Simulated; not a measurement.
## linear Au chain under tension and compression

Aim: how do moment and conductance of the linear Au chain follow its length?

The experiment to be reproduced. Gold chains pulled in break junctions under cryogenic vacuum at 4.2 K show an interatomic distance of 2.5 ± 0.2 Å and a conductance peak at 1 G0 (as cited by Thijssen et al., Phys. Rev. Lett. (2006), arXiv:cond-mat/0509376).

Calculated with an electronic-structure code; DFT PBE, plane waves, PAW; relaxation of a chain's period, in the first sound run; inputs show where later runs differ.

Most raw output is cut from this account.

**1. The starting structure**

The cell holds 1 atom: 1 Au. Its edges and angles: a = 7.500 Å, b = 7.500 Å, c = 2.530 Å, α = 90.0°, β = 90.0°, γ = 90.0°. Vacuum lies along a and b. The structure's axis is c.

**2. Relaxing the period**

Band widths follow the bond lengths, so the chain is relaxed first. The atoms and the third cell vector are free; the box across stays fixed as vacuum. Moments are seeded so that a magnetic state can form if it lies lower. A Fermi-Dirac smearing is set since the result may be a metal. The pressure printed is a third of the stress's trace over the whole box, vacuum included; only the stress along the axis is relaxed.

Input file input.yaml:

```yaml
crystal:
  lattice:
    - [7.5, 0.0, 0.0]
    - [0.0, 7.5, 0.0]
    - [0.0, 0.0, 2.5296]
  atoms:
    - { symbol: Au, position: [0.5, 0.5, 0.0], spin: 0.5 }
magnetization:
  spin_polarized: true
kpoints:
  mp_grid: { grid: [1, 1, 32] }
scf:
  occupations: { method: fermi_dirac, width: 0.05 }
hamiltonian:
  xc: pbe
relax:
  cell: { fix: [a, b, alpha, beta, gamma] }
  max_steps: 60
```

Started as:

```console
> dft run input.yaml --threads 4 --pin off --max-ram 8192MiB --backend cpu --events-out ev --progress --plain --runs-dir out
```

It took 6 s on 4 threads of Arm Neoverse V2, shared host; peak memory 0.39 GiB.

Relaxation path:

| step | energy less that of the first step (eV) | largest force component (eV/Å) | pressure (GPa) | volume (Å³) |
| --- | --- | --- | --- | --- |
| 1 | 0.0000 | 0.0000 | 0.34 | 142.29 |
| 2 | -0.0103 | 0.0000 | -0.01 | 144.81 |
| 3 | -0.0105 | 0.0000 | -0.05 | 145.20 |
| 4* | -0.0106 | 0.0000 | -0.05 | 145.20 |

Relaxation steps marked * repeat the geometry before them on a plane-wave basis chosen anew for their cell, so energy and pressure can jump there.

| cell as run | before | after | change |
| --- | --- | --- | --- |
| c (Å) | 2.530 | 2.581 | +2.0 % |

Final coordinates:

```cif
data_structure
_symmetry_space_group_name_H-M 'P 1'
_symmetry_Int_Tables_number 1
_cell_length_a 7.5000
_cell_length_b 7.5000
_cell_length_c 2.5814
_cell_angle_alpha 90.000
_cell_angle_beta 90.000
_cell_angle_gamma 90.000
_cell_volume 145.20
loop_
_atom_site_label
_atom_site_type_symbol
_atom_site_fract_x
_atom_site_fract_y
_atom_site_fract_z
_atom_site_occupancy
Au1 Au 0.50000 0.50000 0.00000 1
```

This step gave:

- energy at zero smearing: -13147.8506 eV
- cell length along the wire: 2.581 Å

The cell's length comes to 2.581 Å with no moment.

**3. At a set period, period over the relaxed period 0.88, k-mesh 1×1×36**

This step: DFT PBE, plane waves, PAW; channels and complex bands of a perfect chain.

The period is set to 0.88 times the relaxed one: shorter bonds widen the bands.

The cell differs from the one that the last finished run ended in (c 2.581 → 2.272 Å).

input.yaml, the sections that differ from step 2:

```yaml
crystal:
  lattice:
    - [7.5, 0.0, 0.0]
    - [0.0, 7.5, 0.0]
    - [0.0, 0.0, 2.2715979307]
  atoms:
    - { symbol: Au, position: [0.5, 0.5, 0.0], spin: 0.5 }
kpoints:
  mp_grid: { grid: [1, 1, 36] }
output:
  transmission:
    e_range: [-2, 2]
    de: 0.035
    kmesh: [1, 1]
    reduced_basis: true
    leads: [[0, 0]]
  stress: true
# magnetization, scf, hamiltonian: as in step 2
# relax: removed
```

Elapsed: 14 s, on 4 threads; peak memory 0.4 GiB; 46 s of CPU time.

Numbers from this step:

| Item | Value |
| --- | --- |
| energy at zero smearing | -13147.2437 eV |
| channels at the energy nearest the Fermi level, spin up | 3 |
| channels at the energy nearest the Fermi level, spin down | 3 |
| conductance of the lead as this run defines it | 2.946 G₀ |
| band gap | 0 eV |

Table of open channels of the lead by energy, zero at the Fermi level:

| energy (eV) | spin up | spin down |
| --- | --- | --- |
| -2.00 | 6 | 6 |
| -1.90 | 6 | 6 |
| -1.79 | 6 | 6 |
| -1.69 | 6 | 6 |
| -1.58 | 6 | 6 |
| -1.48 | 4 | 4 |
| -1.37 | 4 | 4 |
| -1.23 | 4 | 4 |
| -1.12 | 4 | 4 |
| -1.02 | 4 | 4 |
| -0.92 | 4 | 4 |
| -0.81 | 4 | 4 |
| -0.70 | 4 | 4 |
| -0.60 | 4 | 4 |
| -0.49 | 4 | 4 |
| -0.39 | 4 | 4 |
| -0.28 | 3 | 3 |
| -0.18 | 3 | 3 |
| -0.07 | 3 | 3 |
| -0.01 | 3 | 3 |
| 0.07 | 3 | 3 |
| 0.17 | 1 | 1 |
| 0.28 | 1 | 1 |
| 0.38 | 1 | 1 |
| 0.48 | 1 | 1 |
| 0.59 | 1 | 1 |
| 0.69 | 1 | 1 |
| 0.80 | 1 | 1 |
| 0.91 | 1 | 1 |
| 1.01 | 1 | 1 |
| 1.11 | 1 | 1 |
| 1.22 | 1 | 1 |
| 1.36 | 1 | 1 |
| 1.47 | 1 | 1 |
| 1.57 | 1 | 1 |
| 1.68 | 1 | 1 |
| 1.78 | 1 | 1 |
| 1.89 | 1 | 1 |
| 1.99 | 1 | 1 |

At the computed energy nearest the Fermi level there are 3 spin-up and 3 spin-down channels, and the thermal average gives 2.95 G₀.

**4. The chain at a fixed length, period over the relaxed period 0.92, k-mesh 1×1×34**

The period is set to 0.92 times the relaxed one: shorter bonds widen the bands.

The cell differs from the one that the last finished run ended in (c 2.272 → 2.375 Å).

input.yaml: that of step 3 with these lines changed.

```diff
@@ -4,3 +4,3 @@
     - [0.0, 7.5, 0.0]
-    - [0.0, 0.0, 2.2715979307]
+    - [0.0, 0.0, 2.3748523821]
   atoms:
@@ -10,3 +10,3 @@
 kpoints:
-  mp_grid: { grid: [1, 1, 36] }
+  mp_grid: { grid: [1, 1, 34] }
 scf:
```

Run time: 15 s. Hardware: 4 threads; peak memory 0.4 GiB.

At the computed energy nearest the Fermi level there are 3 spin-up and 3 spin-down channels, and the thermal average gives 2.75 G₀.

Between step 3 and this run (period over the relaxed period 0.92 and k-mesh 1×1×34) the value for the conductance of the lead as this run defines it moves from 2.95 G₀ to 2.75 G₀ (-7 %).

**5. At a set period, period over the relaxed period 0.96, k-mesh 1×1×33**

The period is set to 0.96 times the relaxed one: shorter bonds widen the bands.

The cell differs from the one that the last finished run ended in (c 2.375 → 2.478 Å).

input.yaml: that of step 4 with these lines changed.

```diff
@@ -4,3 +4,3 @@
     - [0.0, 7.5, 0.0]
-    - [0.0, 0.0, 2.3748523821]
+    - [0.0, 0.0, 2.4781068335]
   atoms:
@@ -10,3 +10,3 @@
 kpoints:
-  mp_grid: { grid: [1, 1, 34] }
+  mp_grid: { grid: [1, 1, 33] }
 scf:
```

Run time: 25 s. Hardware: 4 threads; peak memory 0.47 GiB.

At the computed energy nearest the Fermi level there are 3 spin-up and 3 spin-down channels, and the thermal average gives 2.17 G₀.

Between step 3 and this run (period over the relaxed period 0.96 and k-mesh 1×1×33) the value for the conductance of the lead as this run defines it moves from 2.95 G₀ to 2.17 G₀ (-26 %).

**6. At a set period, period over the relaxed period 1, k-mesh 1×1×31**

The period is set to 1.0 times the relaxed one, as the point of reference.

input.yaml: that of step 5 with these lines changed.

```diff
@@ -4,3 +4,3 @@
     - [0.0, 7.5, 0.0]
-    - [0.0, 0.0, 2.4781068335]
+    - [0.0, 0.0, 2.5813612849]
   atoms:
@@ -10,3 +10,3 @@
 kpoints:
-  mp_grid: { grid: [1, 1, 33] }
+  mp_grid: { grid: [1, 1, 31] }
 scf:
```

Run time: 18 s. Hardware: 4 threads; peak memory 0.44 GiB.

Table of open channels of the lead by energy, zero at the Fermi level:

| energy (eV) | spin up | spin down |
| --- | --- | --- |
| -2.000 | 3 | 3 |
| -1.895 | 3 | 3 |
| -1.790 | 3 | 3 |
| -1.685 | 3 | 3 |
| -1.615 | 3 | 3 |
| -1.510 | 3 | 3 |
| -1.405 | 5 | 5 |
| -1.300 | 5 | 5 |
| -1.195 | 5 | 5 |
| -1.090 | 5 | 5 |
| -0.985 | 6 | 6 |
| -0.915 | 6 | 6 |
| -0.810 | 4 | 4 |
| -0.705 | 4 | 4 |
| -0.600 | 4 | 4 |
| -0.495 | 4 | 4 |
| -0.390 | 4 | 4 |
| -0.285 | 4 | 4 |
| -0.215 | 4 | 4 |
| -0.110 | 3 | 3 |
| -0.005 | 1 | 1 |
| 0.100 | 1 | 1 |
| 0.205 | 1 | 1 |
| 0.310 | 1 | 1 |
| 0.415 | 1 | 1 |
| 0.485 | 1 | 1 |
| 0.590 | 1 | 1 |
| 0.695 | 1 | 1 |
| 0.800 | 1 | 1 |
| 0.905 | 1 | 1 |
| 1.010 | 1 | 1 |
| 1.115 | 1 | 1 |
| 1.185 | 1 | 1 |
| 1.290 | 1 | 1 |
| 1.395 | 1 | 1 |
| 1.500 | 1 | 1 |
| 1.605 | 1 | 1 |
| 1.710 | 1 | 1 |
| 1.815 | 1 | 1 |
| 1.885 | 1 | 1 |

At the computed energy nearest the Fermi level there are 1 spin-up and 1 spin-down channels, and the thermal average gives 1.41 G₀.

Between step 3 and this run (period over the relaxed period 1 and k-mesh 1×1×31) the value for the conductance of the lead as this run defines it moves from 2.95 G₀ to 1.41 G₀ (-52 %).

**7. At a set period, period over the relaxed period 1.04, k-mesh 1×1×30**

The period is set to 1.04 times the relaxed one: longer bonds narrow the bands.

The cell differs from the one that the last finished run ended in (c 2.581 → 2.685 Å).

input.yaml: that of step 6 with these lines changed.

```diff
@@ -4,3 +4,3 @@
     - [0.0, 7.5, 0.0]
-    - [0.0, 0.0, 2.5813612849]
+    - [0.0, 0.0, 2.6846157363]
   atoms:
@@ -10,3 +10,3 @@
 kpoints:
-  mp_grid: { grid: [1, 1, 31] }
+  mp_grid: { grid: [1, 1, 30] }
 scf:
```

Wall time 16 s (4 threads); peak memory 0.43 GiB; 55 s of CPU time.

At the computed energy nearest the Fermi level there are 1 spin-up and 1 spin-down channels, and the thermal average gives 1.07 G₀. The change of length costs 0.034 eV a cell and leaves no moment.

For the conductance of the lead as this run defines it, step 3 gave 2.95 G₀; this run, with period over the relaxed period 1.04 and k-mesh 1×1×30, gives 1.07 G₀ (-64 %).

**8. At a set period, period over the relaxed period 1.08, k-mesh 1×1×29**

The period is set to 1.08 times the relaxed one: longer bonds narrow the bands.

The cell differs from the one that the last finished run ended in (c 2.685 → 2.788 Å).

input.yaml: that of step 7 with these lines changed.

```diff
@@ -4,3 +4,3 @@
     - [0.0, 7.5, 0.0]
-    - [0.0, 0.0, 2.6846157363]
+    - [0.0, 0.0, 2.7878701877]
   atoms:
@@ -10,3 +10,3 @@
 kpoints:
-  mp_grid: { grid: [1, 1, 30] }
+  mp_grid: { grid: [1, 1, 29] }
 scf:
```

Run time: 15 s. Hardware: 4 threads; peak memory 0.42 GiB; 53 s of CPU time.

At the computed energy nearest the Fermi level there are 1 spin-up and 1 spin-down channels, and the thermal average gives 1.01 G₀. The change of length costs 0.109 eV a cell and leaves no moment.

Between step 3 and this run (period over the relaxed period 1.08 and k-mesh 1×1×29) the value for the conductance of the lead as this run defines it moves from 2.95 G₀ to 1.01 G₀ (-66 %).

**9. The chain at a fixed length, period over the relaxed period 1.13, k-mesh 1×1×28**

The period is set to 1.13 times the relaxed one: longer bonds narrow the bands.

The cell differs from the one that the last finished run ended in (c 2.788 → 2.917 Å).

input.yaml: that of step 8 with these lines changed.

```diff
@@ -4,3 +4,3 @@
     - [0.0, 7.5, 0.0]
-    - [0.0, 0.0, 2.7878701877]
+    - [0.0, 0.0, 2.9169382519]
   atoms:
@@ -10,3 +10,3 @@
 kpoints:
-  mp_grid: { grid: [1, 1, 29] }
+  mp_grid: { grid: [1, 1, 28] }
 scf:
```

Wall time 11 s (4 threads); peak memory 0.4 GiB; 37 s of CPU time.

Table of open channels of the lead by energy, zero at the Fermi level:

| energy (eV) | spin up | spin down |
| --- | --- | --- |
| -2.000 | 1 | 1 |
| -1.895 | 1 | 1 |
| -1.790 | 1 | 1 |
| -1.685 | 3 | 3 |
| -1.615 | 3 | 3 |
| -1.510 | 3 | 3 |
| -1.405 | 3 | 3 |
| -1.300 | 3 | 3 |
| -1.195 | 3 | 3 |
| -1.090 | 3 | 3 |
| -0.985 | 5 | 5 |
| -0.915 | 5 | 5 |
| -0.810 | 5 | 5 |
| -0.705 | 3 | 3 |
| -0.600 | 4 | 4 |
| -0.495 | 4 | 4 |
| -0.390 | 4 | 4 |
| -0.285 | 1 | 1 |
| -0.215 | 1 | 1 |
| -0.110 | 1 | 1 |
| -0.005 | 1 | 1 |
| 0.100 | 1 | 1 |
| 0.205 | 1 | 1 |
| 0.310 | 1 | 1 |
| 0.415 | 1 | 1 |
| 0.485 | 1 | 1 |
| 0.590 | 1 | 1 |
| 0.695 | 1 | 1 |
| 0.800 | 1 | 1 |
| 0.905 | 1 | 1 |
| 1.010 | 1 | 1 |
| 1.115 | 1 | 1 |
| 1.185 | 1 | 1 |
| 1.290 | 1 | 1 |
| 1.395 | 1 | 1 |
| 1.500 | 1 | 1 |
| 1.605 | 1 | 1 |
| 1.710 | 1 | 1 |
| 1.815 | 1 | 1 |
| 1.885 | 1 | 1 |

At the computed energy nearest the Fermi level there are 1 spin-up and 1 spin-down channels, and the thermal average gives 1.00 G₀. The change of length costs 0.241 eV a cell and leaves no moment.

Between step 3 and this run (period over the relaxed period 1.13 and k-mesh 1×1×28) the value for the conductance of the lead as this run defines it moves from 2.95 G₀ to 1.00 G₀ (-66 %).

**10. The chain at a fixed length, period over the relaxed period 1.2, k-mesh 1×1×26**

The period is set to 1.2 times the relaxed one: longer bonds narrow the bands.

The cell differs from the one that the last finished run ended in (c 2.917 → 3.098 Å).

input.yaml: that of step 9 with these lines changed.

```diff
@@ -4,3 +4,3 @@
     - [0.0, 7.5, 0.0]
-    - [0.0, 0.0, 2.9169382519]
+    - [0.0, 0.0, 3.0976335419]
   atoms:
@@ -10,3 +10,3 @@
 kpoints:
-  mp_grid: { grid: [1, 1, 28] }
+  mp_grid: { grid: [1, 1, 26] }
 scf:
```

The job ended after 12 s (4 threads; peak memory 0.39 GiB).

At the computed energy nearest the Fermi level there are 1 spin-up and 1 spin-down channels, and the thermal average gives 1.000 G₀. The change of length costs 0.450 eV a cell and leaves no moment.

For the conductance of the lead as this run defines it, step 3 gave 2.95 G₀; this run, with period over the relaxed period 1.2 and k-mesh 1×1×26, gives 1.000 G₀ (-66 %).

**11. At a set period, period over the relaxed period 1.3, k-mesh 1×1×24**

The period is set to 1.3 times the relaxed one: longer bonds narrow the bands.

The cell differs from the one that the last finished run ended in (c 3.098 → 3.356 Å).

input.yaml: that of step 10 with these lines changed.

```diff
@@ -4,3 +4,3 @@
     - [0.0, 7.5, 0.0]
-    - [0.0, 0.0, 3.0976335419]
+    - [0.0, 0.0, 3.3557696704]
   atoms:
@@ -10,3 +10,3 @@
 kpoints:
-  mp_grid: { grid: [1, 1, 26] }
+  mp_grid: { grid: [1, 1, 24] }
 scf:
```

The job ended after 15 s (4 threads; peak memory 0.41 GiB).

The open channels of the lead by energy, zero at the Fermi level:

| energy (eV) | spin up | spin down |
| --- | --- | --- |
| -2.000 | 1 | 1 |
| -1.895 | 1 | 1 |
| -1.790 | 1 | 1 |
| -1.685 | 1 | 1 |
| -1.615 | 1 | 1 |
| -1.510 | 1 | 1 |
| -1.405 | 1 | 1 |
| -1.300 | 3 | 3 |
| -1.195 | 3 | 3 |
| -1.090 | 3 | 3 |
| -0.985 | 3 | 3 |
| -0.915 | 5 | 5 |
| -0.810 | 3 | 3 |
| -0.705 | 1 | 1 |
| -0.600 | 0 | 0 |
| -0.495 | 1 | 1 |
| -0.390 | 1 | 1 |
| -0.285 | 1 | 1 |
| -0.215 | 1 | 1 |
| -0.110 | 1 | 1 |
| -0.005 | 1 | 1 |
| 0.100 | 1 | 1 |
| 0.205 | 1 | 1 |
| 0.310 | 1 | 1 |
| 0.415 | 1 | 1 |
| 0.485 | 1 | 1 |
| 0.590 | 1 | 1 |
| 0.695 | 1 | 1 |
| 0.800 | 1 | 1 |
| 0.905 | 1 | 1 |
| 1.010 | 1 | 1 |
| 1.115 | 1 | 1 |
| 1.185 | 1 | 1 |
| 1.290 | 1 | 1 |
| 1.395 | 1 | 1 |
| 1.500 | 1 | 1 |
| 1.605 | 1 | 1 |
| 1.710 | 1 | 1 |
| 1.815 | 1 | 1 |
| 1.885 | 1 | 1 |

At the computed energy nearest the Fermi level there are 1 spin-up and 1 spin-down channels, and the thermal average gives 1.000 G₀. The change of length costs 0.740 eV a cell and leaves no moment.

For the conductance of the lead as this run defines it, step 3 gave 2.95 G₀; this run, with period over the relaxed period 1.3 and k-mesh 1×1×24, gives 1.000 G₀ (-66 %).

**12. Comparing the runs**

Times are for 4 threads of Arm Neoverse V2, shared host. The runs compared:

| no. | period over the relaxed period | conductance of the lead as this run defines it (G₀) | energy at zero smearing less the lowest (eV) | time | memory (GiB) |
| --- | --- | --- | --- | --- | --- |
| 1 | 0.88 | 2.946 | 0.6084 | 14 s | 0.4 |
| 2 | 0.92 | 2.750 | 0.2229 | 15 s | 0.4 |
| 3 | 0.96 | 2.174 | 0.04514 | 25 s | 0.47 |
| 4 | 1 | 1.406 | 0 | 18 s | 0.44 |
| 5 | 1.04 | 1.070 | 0.03367 | 16 s | 0.43 |
| 6 | 1.08 | 1.006 | 0.1086 | 15 s | 0.42 |
| 7 | 1.13 | 1.000 | 0.2406 | 11 s | 0.4 |
| 8 | 1.2 | 1.0000 | 0.4501 | 12 s | 0.39 |
| 9 | 1.3 | 1.0000 | 0.7402 | 15 s | 0.41 |

**13. A repeat with changed settings: scf.convergence.dr2_threshold = 1e-08**

This step: DFT PBE, plane waves, PAW; channels and complex bands of a perfect chain; changed: scf.convergence.dr2_threshold = 1e-08.

The atoms of the run at the relaxed period are kept and the input is varied, to see whether the result depends on it.

input.yaml, the sections that differ from step 11:

```yaml
crystal:
  lattice:
    - [7.5, 0.0, 0.0]
    - [0.0, 7.5, 0.0]
    - [0.0, 0.0, 2.5813612849]
  atoms:
    - { symbol: Au, position: [0.5, 0.5, 0.0], spin: 0.5 }
kpoints:
  mp_grid: { grid: [1, 1, 31] }
scf:
  occupations: { method: fermi_dirac, width: 0.05 }
  convergence: { dr2_threshold: 1.0e-08 }
# magnetization, hamiltonian, output: as in step 11
```

It took 18 s on 4 threads; peak memory 0.44 GiB.

Numbers from this step:

| Quantity | Value |
| --- | --- |
| energy at zero smearing | -13147.8522 eV |
| conductance of the lead as this run defines it | 1.406 G₀ |

The open channels of the lead by energy, zero at the Fermi level:

(Unchanged from step 6.)

It took 18 s against 18 s for the run it varies, and the conductance is 1.41 G₀ against 1.41 G₀.

The channels at the energy nearest the Fermi level, spin up, channels at the energy nearest the Fermi level, spin down and conductance of the lead as this run defines it stay within 0.2 % plus 0.001 of the run it varies.

Against step 6 (now other threshold), the conductance of the lead as this run defines it stays at 1.41 G₀ and the free energy stays within 0.05 meV an atom. The starting moments have collapsed: the run ends non-magnetic.

**14. Results**

| Item | Value |
| --- | --- |
| relaxed cell length | 2.581 Å |
| conductance at period × 0.88 | 2.95 G₀ |
| conductance at period × 1.0 | 1.41 G₀ |
| conductance at period × 1.13 | 1.00 G₀ |
| conductance at period × 1.3 | 1.000 G₀ |
| absolute moment at period × 0.88 | 0 μB |
| absolute moment at period × 1.0 | 0 μB |
| absolute moment at period × 1.3 | 0 μB |
| bond length, measured | 2.5 ± 0.2 Å (as cited by Thijssen et al., Phys. Rev. Lett. (2006), arXiv:cond-mat/0509376) |

Against the measured 2.5 ± 0.2 Å: PBE 2.58 (+0.08). The measured chain is short and under tension between tips, while the computed one is endless and at rest. No moment survives at any length. The conductance goes from 2.95 G₀ at the shortest period to 1.000 G₀ at the longest, as band edges move through the Fermi level. Transport is coherent and elastic here: the atoms are frozen, so scattering by vibrations plays no part. Spin-orbit coupling is left out, which matters for the bands of heavy atoms. One term of the program's error estimate for a conductance, of a junction or of the perfect wire, reaches 31 % in this session. Conductances of a perfect chain off the multiples of half a G0 come from band edges within the thermal window; the square box also splits pairs of bands that an isolated chain keeps degenerate, which moves such edges. The lead's cell of one atom keeps the chain straight and evenly spaced; a zigzag or dimerised form may lie lower.

[Logs are printed without paths, hosts, clocks, repeated set-up lines and the standing remarks that a program may print on its own settings, such as how far it seeks lower states.]

[Hosts, paths, dates, database ids (printed as entryN), source tags and the programs' standing remarks are cut or masked in the printed files.]
